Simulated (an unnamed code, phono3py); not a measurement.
# NaCl: lattice thermal conductivity, full xx against temperature, fitted and tested on a withheld row

The database entry behind the starting cell differs from later determinations by our own check (an axis about 0.4 % short against later determinations), so it need not match the best structure at ambient conditions.

System: NaCl, 1 Na and 1 Cl in the cell, space group Fm-3m. Cell as run: a = 3.961, b = 3.961, c = 3.961 Å, angles 60.0, 60.0, 60.0°, 2 atoms. From the study “NaCl (Fm-3m): lattice thermal conductivity”.

Method: DFT PBEsol, scalar-relativistic, plane waves, PAW; PAW set soft_1 (unnamed code). Settings shared by all rows: cutoff 420 eV, 6×6×6 k-mesh, fixed occupations, search for lower states off, third order supercell 3×3×3, pair cutoff 5.001 Å, distances inside cutoff 3, atoms in the supercell 54, q-mesh of the transport sums 19×19×19, isotopes natural, dipole term asked on, 6×6×6 q-mesh, PAW set soft 1. The program's warnings: rigid motions undeclared. A measured thermal conductivity near room temperature is 7.1 W/m/K (arXiv:1611.05714); the calculated 8.92 W/m/K differs by +26 %. Four-phonon, defect and boundary scattering, which are left out, would lower the calculated value; thermal expansion is left out too. The conductivities include the coherence part between close branches; the shares for grains, isotopes, branches and paths are of the relaxation-time populations alone. Cubic couplings among atoms farther apart than the pair cutoff are dropped, and neither the cutoff nor the q-mesh was shown to be converged here.

The table, with one value held back:

```
temperature (K)  lattice thermal conductivity, full xx (W/m/K)
            100                                          24.60
            150                                          16.93
            200                                          12.99
            300                                           8.92
            400                                           6.83
            500                                              ?
            600                                           4.69
            800                                           3.60
```

Fit the rows given and predict the lattice thermal conductivity, full xx at temperature = 500 K.

**Law.** When phonons scatter mainly on other phonons, their number grows with T and κ falls roughly as 1/T at high temperature, a straight line of ln κ against ln T. Only rows from 300 K up are used. In symbols, ln κ = c0 + c1 ln T, with lattice thermal conductivity, full xx in W/m/K.

**Fit.** Least squares on 4 rows: the means are 6.1942 for ln T and 1.73398 for ln κ; the sums about the means are Sxx = 0.563159 and Sxy = -0.521184. So c1 = Sxy/Sxx = -0.92547 and c0 = 1.73398 − c1 × 6.1942 = 7.4665.

```
temperature (K)    ln T    ln κ  computed    fit  computed − fit
            300  5.7038  2.1883      8.92  8.916           0.004
            400  5.9915  1.9213      6.83  6.832          -0.002
            600  6.3969  1.5454      4.69  4.694          -0.004
            800  6.6846  1.2809      3.60  3.597           0.003
```

The exponent is c1 = -0.925, against −1 for the simple law.

**Prediction.** At temperature = 500 K, ln T = 6.2146, the fit gives ln κ = 1.7151, so the law predicts 5.557 W/m/K. The computed value is 5.55 W/m/K, within one unit of its last digit of the prediction. The row lies between fitted rows, so this is an interpolation.

Measured cost: 14 min on 8 threads of Arm Neoverse V2, shared host (unnamed code, finite-displacement phonons and thermal conductivity, PBEsol, NaCl, 2 atoms in the unit cell, k-mesh 6×6×6, cutoff 420 eV, q-mesh 6×6×6, third-order supercell 3×3×3, dense mesh 19×19×19).

[Logs are printed without paths, hosts, clocks, repeated set-up lines and the standing remarks that a program may print on its own settings, such as how far it seeks lower states.]

[Hosts, paths, dates, database ids (printed as entryN), source tags and the programs' standing remarks are cut or masked in the printed files.]

[A step with changed settings may run another functional than the one named; its input shows which.]
